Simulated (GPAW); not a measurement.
# Li K ELNES/XANES of Li on a B site (antisite) in LiB from DFT, part 3 of 3

Aim: near-edge spectra at the defect, next to it and farther off in Li on a B site (antisite) in LiB.

GPAW 26.7.0; X-ray absorption from dipole matrix elements to empty bands, plane-wave PAW LDA.

So far. Step 5 (Spectrum with XCH, Li atom 1): Main maxima below 24 eV (height): 0.8 eV (0.83), 5.7 eV (0.92), 9.8 eV (1.50), 13.3 eV (1.74) and 22.6 eV (0.93). A K edge sees empty p states on the absorber. Step 5 (Spectrum with XCH, Li atom 1): The total-energy difference is 54.47 eV. One term is added: -3.34 eV, since the hole is spin-paired here and a spin-polarised one costs that much less in the free atom (computed apart). The photon energy is then 51.13 eV. The tabulated edge of the element is 54.7 eV.

### Step 7. Spectrum with XCH, B atom 7

The holes are 6.9 Å apart. The excited electron is kept in the cell, where it fills the lowest empty states and screens the hole. After the field has converged, empty bands are computed with the density fixed and the dipole matrix elements are summed.

The absorber has 1 B at 1.48 Å and 1 Li at 1.85 Å (linear; 1.8 Å from the defect atom).

Input file xas.py:

```python
import numpy as np
from ase import Atoms
from ase.parallel import parprint, paropen
from gpaw import GPAW, PW, FermiDirac, Mixer, MixerDif, setup_paths
from gpaw.test import gen
setup_paths.insert(0, '.')
gen('B', name='fch1s', xcname='LDA', corehole=(1, 0, 1), write_xml=True)
from gpaw.mpi import world
world.barrier()

atoms = Atoms('LiB11Li12',
    cell=[[0, -6.94501075, 0],
     [6.01455574, -3.47250537, 0],
     [-2.00485191, 3.47250537, 6.19076044]],
    scaled_positions=[[0.125, 0.125, 0.375],
     [0.4648552, 0.4648552, 0.3945656],
     [0.3040137, 0.3040136, 0.9120409],
     [0.7851448, 0.7851448, 0.3554344],
     [0.625, 0.625, 0.875],
     [0.9459863, 0.9459863, 0.8379591],
     [0.0256074, 0.0256074, 0.076822],
     [0.3853169, 0.3853169, 0.1559507],
     [0.2243926, 0.2243926, 0.673178],
     [0.704786, 0.704786, 0.1143579],
     [0.545214, 0.545214, 0.6356421],
     [0.8646831, 0.8646831, 0.5940493],
     [0.7721126, 0.4778874, 0.375],
     [0.125, 0.7721126, 0.375],
     [0.9610146, 0.625, 0.875],
     [0.4778874, 0.125, 0.375],
     [0.2889854, 0.9610146, 0.875],
     [0.625, 0.2889854, 0.875],
     [0.7031972, 0.0355489, 0.1102856],
     [0.035549, 0.3715395, 0.1102856],
     [0.8784605, 0.214451, 0.6397144],
     [0.3715395, 0.7031972, 0.1102856],
     [0.2144511, 0.5468028, 0.6397144],
     [0.5468028, 0.8784605, 0.6397144]],
    pbc=True)
atoms.calc = calc = GPAW(legacy_gpaw=True, mode=PW(450, force_complex_dtype=True), xc='LDA', setups={6: 'fch1s'},
    kpts={'size': (3, 3, 3), 'gamma': True}, occupations=FermiDirac(0.1),
    charge=-1, mixer=Mixer(0.1, 5, 50), maxiter=150,
    convergence={'density': 0.0001, 'eigenstates': 1e-6}, txt='scf.txt')
energy = atoms.get_potential_energy() + calc.get_reference_energy()
ef = calc.get_fermi_level()
out = dict(energy=energy, fermi=ef, forces=atoms.get_forces().tolist())
parprint(f'all-electron energy {energy:.4f} eV, Fermi level {ef:.4f} eV')
ev = np.array([[calc.get_eigenvalues(k, s) for k in range(len(calc.get_ibz_k_points()))] for s in range(calc.get_number_of_spins())])
out['homo'], out['lumo'], out['counts'] = ev[ev < ef].max(), ev[ev > ef].min(), sorted(set((ev < ef).sum((0, 2)).tolist()))
out['filled'] = (ev[:, 0] < ef).sum(1).tolist()

from ase.units import Ha
from gpaw.xas import dipole_matrix_elements
nb = int(calc.get_number_of_electrons() / 2) + 122
top, nb = nb, nb + 8 + nb // 12
nscf = calc.fixed_density(kpts={'size': (4, 4, 4), 'gamma': True}, nbands=nb,
    convergence={'bands': top, 'eigenstates': 5e-3}, maxiter=60, txt='nscf.txt')
cell = atoms.cell.array
ops = [cell.T @ U.T @ np.linalg.inv(cell.T) for U in nscf.wfs.kd.symmetry.op_scc]
E = np.arange(-6, 28, 0.1)
fwhm = np.interp(E, [4, 25], [0.9, 3.5])
Y, X, zero, highest = 0, 0, 1e9, 1e9
for spin in range(nscf.get_number_of_spins()):
    wfs = nscf.wfs
    mine = wfs.bd.get_slice()  # this rank's bands
    A = dipole_matrix_elements(wfs.setups[6])
    eps = np.zeros((wfs.kd.nibzkpts, nb))
    d = np.zeros((3, A.shape[1], wfs.kd.nibzkpts, nb), complex)
    for kpt in wfs.kpt_u:
        if kpt.s == spin and 6 in kpt.P_ani:
            eps[kpt.k, mine] = kpt.eps_n * Ha
            d[:, :, kpt.k, mine] = (kpt.weight * wfs.nspins / 2) ** 0.5 * np.inner(A, kpt.P_ani[6])
    world.sum(eps)
    world.sum(d)
    T = np.einsum('amkn,bmkn->abkn', d, d.conj()).real
    T = sum(np.einsum('ai,ijkn,bj->abkn', R, T, R) for R in ops) / len(ops)
    empty = eps > ef
    zero, highest = min(zero, eps[empty].min()), min(highest, eps[:, top - 1].min())
    lines = [(eps, T, empty)] if spin == 0 else lines + [(eps, T, empty)]
for eps, T, empty in lines:
    f = np.einsum('aakn->akn', T).reshape(3, -1)
    x = eps.ravel() - zero
    w = np.interp(x, E, fwhm) / 2.35482
    g = np.exp(-0.5 * ((E[:, None] - x) / w) ** 2) / (w * (2 * np.pi) ** 0.5)
    Y = Y + (f * empty.ravel()) @ g.T
    X = X + (f * ~empty.ravel()) @ g.T
out.update(E=E.round(2).tolist(), xas=Y.tolist(), xes=X.tolist(), zero=zero, valid=highest - zero, nk=len(eps), nb=nb)
for i in range(0, len(E), 10):
    parprint(f'{E[i]:7.2f}', *(f'{v:10.3e}' for v in Y[:, i]))
import json
with paropen('out.json', 'w') as f:
    json.dump(out, f)
```

Run with:

```bash
> OMP_NUM_THREADS=1 mpirun -n 4 gpaw python xas.py
```

Numbers of over 12 decimals in the logs are rounded to 6 here.

Log:

```text
Input parameters:
  charge: -1
  convergence: {density: 0.0001,
                eigenstates: 1e-06}
  kpts: {gamma: True,
         size: (3, 3, 3)}
  maxiter: 150
  mixer: {backend: pulay,
          beta: 0.1,
          method: separate,
          nmaxold: 5,
          weight: 50}
  mode: {ecut: 450.000000,
         force_complex_dtype: True,
         name: pw}
  occupations: {fixmagmom: False,
[...]
*p    :     0.346334
*d    :     0.000000
--------------------------------

Diagonalizing with gridspacing h=0.050

state   all-electron     PAW
-------------------------------
2s:      -0.864526    -0.865247
2p:      -0.653666    -0.654690
*d:                   -0.075592
*f:                   -0.015154
-------------------------------
all-electron energy -9803.0736 eV, Fermi level 3.2400 eV
[...]
26.00  2.404e-04  2.404e-04  5.453e-04
  27.00  2.192e-04  2.192e-04  5.320e-04
[key lines of the parts left out:]
Converged after 18 iterations.
Dipole moment: (0.618284, -1.070896, -1.891871) |e|*Ang
Free energy:   -124.302492
Fermi level: 3.24000
```

The job ended after 3.3 min (4 MPI ranks of Intel Xeon Platinum 8259CL at 2.50GHz (Skylake/Cascade Lake), shared host; peak memory 0.59 GiB; 13 min of CPU time).

The B K spectrum, B atom 7, excited-electron core hole (neutral cell) (energy from the lowest empty level; intensity scaled to a mean of 1 over the first 20 eV):

| E (eV) | isotropic | ε ∥ x | ε ∥ z |
| --- | --- | --- | --- |
| -2.00 | 0.00 | 0.00 | 0.00 |
| -1.25 | 0.00 | 0.00 | 0.00 |
| -0.50 | 0.10 | 0.14 | 0.01 |
| 0.25 | 0.80 | 1.17 | 0.07 |
| 1.00 | 0.85 | 1.23 | 0.09 |
| 1.75 | 0.66 | 0.91 | 0.15 |
| 2.50 | 0.75 | 0.99 | 0.25 |
| 3.25 | 1.07 | 1.22 | 0.78 |
| 4.00 | 1.65 | 1.87 | 1.21 |
| 4.75 | 1.96 | 2.46 | 0.95 |
| 5.50 | 1.49 | 1.99 | 0.49 |
| 6.25 | 1.30 | 1.71 | 0.49 |
| 7.00 | 1.09 | 1.37 | 0.52 |
| 7.75 | 1.09 | 1.18 | 0.92 |
| 8.50 | 1.31 | 1.29 | 1.34 |
| 9.25 | 1.15 | 1.11 | 1.22 |
| 10.00 | 0.91 | 0.85 | 1.03 |
| 10.75 | 0.95 | 0.96 | 0.94 |
| 11.50 | 1.08 | 1.22 | 0.79 |
| 12.25 | 1.10 | 1.29 | 0.72 |
| 13.00 | 1.03 | 1.17 | 0.74 |
| 13.75 | 0.86 | 0.95 | 0.68 |
| 14.50 | 0.65 | 0.70 | 0.54 |
| 15.25 | 0.48 | 0.51 | 0.44 |
| 16.00 | 0.46 | 0.45 | 0.48 |
| 16.75 | 0.58 | 0.54 | 0.66 |
| 17.50 | 0.77 | 0.69 | 0.92 |
| 18.25 | 0.93 | 0.81 | 1.16 |
| 19.00 | 0.99 | 0.86 | 1.25 |
| 19.75 | 0.95 | 0.82 | 1.21 |
| 20.50 | 0.89 | 0.76 | 1.14 |
| 21.25 | 0.85 | 0.71 | 1.13 |
| 22.00 | 0.84 | 0.67 | 1.17 |
| 22.75 | 0.84 | 0.65 | 1.23 |
| 23.50 | 0.84 | 0.63 | 1.26 |
| 24.25 | 0.82 | 0.61 | 1.26 |
| 25.00 | 0.80 | 0.58 | 1.24 |

Main maxima below 24 eV (height): 0.6 eV (0.98), 4.6 eV (2.00), 8.6 eV (1.31), 12.0 eV (1.11) and 19.0 eV (0.99). 

The total-energy difference is 189.00 eV. One term is added: -5.56 eV, since the hole is spin-paired here and a spin-polarised one costs that much less in the free atom (computed apart). The photon energy is then 183.44 eV. The functional leaves an error in such absolute values: in the free atom LDA prices this hole 2.2 eV below PBE (computed apart), and PBE is itself good to a few eV.

### Step 8. Spectrum with XCH, B atom 3

The holes are 6.9 Å apart. The excited electron is kept in the cell, where it fills the lowest empty states and screens the hole. After the field has converged, empty bands are computed with the density fixed and the dipole matrix elements are summed.

The absorber has 1 B at 1.48 Å and 1 B at 1.51 Å (linear; 3.3 Å from the defect atom).

Changes to xas.py since step 7:

```diff
@@ -39,3 +39,3 @@
     pbc=True)
-atoms.calc = calc = GPAW(legacy_gpaw=True, mode=PW(450, force_complex_dtype=True), xc='LDA', setups={6: 'fch1s'},
+atoms.calc = calc = GPAW(legacy_gpaw=True, mode=PW(450, force_complex_dtype=True), xc='LDA', setups={2: 'fch1s'},
     kpts={'size': (3, 3, 3), 'gamma': True}, occupations=FermiDirac(0.1),
@@ -65,3 +65,3 @@
     mine = wfs.bd.get_slice()  # this rank's bands
-    A = dipole_matrix_elements(wfs.setups[6])
+    A = dipole_matrix_elements(wfs.setups[2])
     eps = np.zeros((wfs.kd.nibzkpts, nb))
@@ -69,5 +69,5 @@
     for kpt in wfs.kpt_u:
-        if kpt.s == spin and 6 in kpt.P_ani:
+        if kpt.s == spin and 2 in kpt.P_ani:
             eps[kpt.k, mine] = kpt.eps_n * Ha
-            d[:, :, kpt.k, mine] = (kpt.weight * wfs.nspins / 2) ** 0.5 * np.inner(A, kpt.P_ani[6])
+            d[:, :, kpt.k, mine] = (kpt.weight * wfs.nspins / 2) ** 0.5 * np.inner(A, kpt.P_ani[2])
     world.sum(eps)
```

Log:

```text
Input parameters:
  charge: -1
  convergence: {density: 0.0001,
                eigenstates: 1e-06}
  kpts: {gamma: True,
         size: (3, 3, 3)}
  maxiter: 150
  mixer: {backend: pulay,
          beta: 0.1,
          method: separate,
          nmaxold: 5,
          weight: 50}
  mode: {ecut: 450.000000,
         force_complex_dtype: True,
         name: pw}
  occupations: {fixmagmom: False,
[...]
*p    :     0.346334
*d    :     0.000000
--------------------------------

Diagonalizing with gridspacing h=0.050

state   all-electron     PAW
-------------------------------
2s:      -0.864526    -0.865247
2p:      -0.653666    -0.654690
*d:                   -0.075592
*f:                   -0.015154
-------------------------------
all-electron energy -9802.9300 eV, Fermi level 3.2855 eV
[...]
26.00  2.229e-04  2.229e-04  6.789e-04
  27.00  2.161e-04  2.161e-04  7.351e-04
[key lines of the parts left out:]
Converged after 19 iterations.
Dipole moment: (1.444836, -2.502527, -1.666242) |e|*Ang
Free energy:   -124.164947
Fermi level: 3.28551
```

Elapsed: 3.3 min, on 4 MPI ranks; peak memory 0.59 GiB; 13 min of CPU time.

The B K spectrum, B atom 3, excited-electron core hole (neutral cell) (energy from the lowest empty level; intensity scaled to a mean of 1 over the first 20 eV):

| E (eV) | isotropic | ε ∥ x | ε ∥ z |
| --- | --- | --- | --- |
| -2.0 | 0.00 | 0.00 | 0.00 |
| -1.4 | 0.00 | 0.00 | 0.00 |
| -0.8 | 0.01 | 0.01 | 0.00 |
| -0.2 | 0.16 | 0.24 | 0.01 |
| 0.4 | 0.62 | 0.92 | 0.03 |
| 1.0 | 1.02 | 1.52 | 0.03 |
| 1.6 | 1.10 | 1.62 | 0.06 |
| 2.2 | 0.97 | 1.41 | 0.08 |
| 2.8 | 0.94 | 1.33 | 0.16 |
| 3.4 | 0.94 | 1.28 | 0.25 |
| 4.0 | 1.34 | 1.81 | 0.42 |
| 4.6 | 1.80 | 2.38 | 0.65 |
| 5.2 | 1.69 | 2.20 | 0.68 |
| 5.8 | 1.45 | 1.89 | 0.58 |
| 6.4 | 1.25 | 1.62 | 0.50 |
| 7.0 | 1.15 | 1.45 | 0.55 |
| 7.6 | 1.21 | 1.41 | 0.79 |
| 8.2 | 1.30 | 1.43 | 1.05 |
| 8.8 | 1.26 | 1.33 | 1.12 |
| 9.4 | 1.04 | 1.08 | 0.98 |
| 10.0 | 0.87 | 0.89 | 0.81 |
| 10.6 | 0.85 | 0.93 | 0.68 |
| 11.2 | 0.90 | 1.06 | 0.57 |
| 11.8 | 0.91 | 1.08 | 0.57 |
| 12.4 | 0.89 | 0.99 | 0.68 |
| 13.0 | 0.86 | 0.88 | 0.81 |
| 13.6 | 0.80 | 0.76 | 0.88 |
| 14.2 | 0.69 | 0.63 | 0.83 |
| 14.8 | 0.60 | 0.53 | 0.75 |
| 15.4 | 0.59 | 0.50 | 0.77 |
| 16.0 | 0.66 | 0.52 | 0.93 |
| 16.6 | 0.76 | 0.58 | 1.10 |
| 17.2 | 0.85 | 0.67 | 1.20 |
| 17.8 | 0.92 | 0.77 | 1.22 |
| 18.4 | 0.96 | 0.84 | 1.20 |
| 19.0 | 0.97 | 0.87 | 1.18 |
| 19.6 | 0.95 | 0.84 | 1.18 |
| 20.2 | 0.92 | 0.78 | 1.21 |
| 20.8 | 0.91 | 0.73 | 1.26 |
| 21.4 | 0.91 | 0.70 | 1.31 |
| 22.0 | 0.91 | 0.69 | 1.35 |
| 22.6 | 0.91 | 0.69 | 1.35 |
| 23.2 | 0.88 | 0.67 | 1.32 |
| 23.8 | 0.85 | 0.64 | 1.28 |
| 24.4 | 0.83 | 0.60 | 1.29 |
| 25.0 | 0.82 | 0.55 | 1.34 |

Main maxima below 24 eV (height): 1.5 eV (1.10), 4.7 eV (1.82), 8.4 eV (1.31), 11.6 eV (0.91) and 18.9 eV (0.97). 

The total-energy difference is 189.15 eV. With the free-atom term of -5.56 eV for this edge, the photon energy is 183.59 eV.

### Step 9. The sites side by side

| atom | surroundings | onset shift (eV) | energy of the highest intensity below 16 eV |
| --- | --- | --- | --- |
| 7 | 1 B at 1.48 Å and 1 Li at 1.85 Å (linear; 1.8 Å from the defect atom) | +0.00 | 4.6 |
| 3 | 1 B at 1.48 Å and 1 B at 1.51 Å (linear; 3.3 Å from the defect atom) | +0.14 | 4.7 |

On one energy scale, from the first site's zero:

| E (eV) | atom 7 | atom 3 |
| --- | --- | --- |
| -2.0 | 0.00 | 0.00 |
| -1.0 | 0.00 | 0.00 |
| 0.0 | 0.53 | 0.19 |
| 1.0 | 0.85 | 0.96 |
| 2.0 | 0.66 | 1.05 |
| 3.0 | 0.97 | 0.93 |
| 4.0 | 1.65 | 1.21 |
| 5.0 | 1.80 | 1.81 |
| 6.0 | 1.35 | 1.43 |
| 7.0 | 1.09 | 1.16 |
| 8.0 | 1.18 | 1.25 |
| 9.0 | 1.25 | 1.24 |
| 10.0 | 0.91 | 0.89 |
| 11.0 | 1.00 | 0.87 |
| 12.0 | 1.11 | 0.91 |
| 13.0 | 1.03 | 0.86 |
| 14.0 | 0.79 | 0.76 |
| 15.0 | 0.53 | 0.60 |
| 16.0 | 0.46 | 0.64 |
| 17.0 | 0.64 | 0.80 |
| 18.0 | 0.88 | 0.92 |
| 19.0 | 0.99 | 0.97 |
| 20.0 | 0.93 | 0.94 |
| 21.0 | 0.86 | 0.91 |
| 22.0 | 0.84 | 0.91 |
| 23.0 | 0.84 | 0.90 |
| 24.0 | 0.83 | 0.85 |
| 25.0 | 0.80 | 0.82 |

### Step 10. Outcome

| Item | Value |
| --- | --- |
| absorber and edge | Li K, atom 1 of the ground-state input (counted from 1) |
| surroundings | 2 B at 1.85 Å (linear; the defect atom itself) |
| highest intensity below 16 eV | 13.3 eV above the zero, height 1.74 |
| photon energy of the zero, with the added terms | 51.1 eV (raw 54.5 eV; LDA puts this hole about 1 eV below PBE, itself good to a few eV) |

**Reading.** The Li K edge of atom 1, with 2 B at 1.85 Å (linear; the defect atom itself), has its highest intensity of the first 16 eV at 13.3 eV above the zero, near 64 eV in photon energy (LDA puts this hole about 1 eV below PBE, itself good to a few eV), 1.7 times the mean level of the first 20 eV (Gaussian full width 0.9 eV up to 4 eV, rising linearly to 3.5 eV at 25 eV). The B K spectra of the 2 sites differ in shape by up to 14 % r.m.s. after the best shift, and their zeros spread over 0.14 eV. At the Li K edge of atom 1 polarisation matters most near 7.4 eV, where the curves differ by 1.2 on this scale. In so small a cell the defects form an ordered array, and no site is far from one. The mesh is coarse (0.27 Å⁻¹ between points), so small maxima may be mesh ripples. Lifetime broadening is put in by hand, and intensities beyond about 20 eV depend on it and on the partial waves.

[Banner, clock and machine lines of the logs are left out without a mark of their own.]

[Logs are printed without paths, hosts, clocks, repeated set-up lines and the standing remarks that a program may print on its own settings, such as how far it seeks lower states.]

[Hosts, paths, dates, database ids (printed as entryN), source tags and the programs' standing remarks are cut or masked in the printed files.]

[Lists of maxima count a maximum above −3 eV only where it reaches 4 % of the highest in the window and stands out from its surroundings by 2 % of it (1.5 % where it reaches 55 %); shoulders and weaker maxima are passed over, and of the rest the first, up to two pre-edge ones and the few strongest are named.]
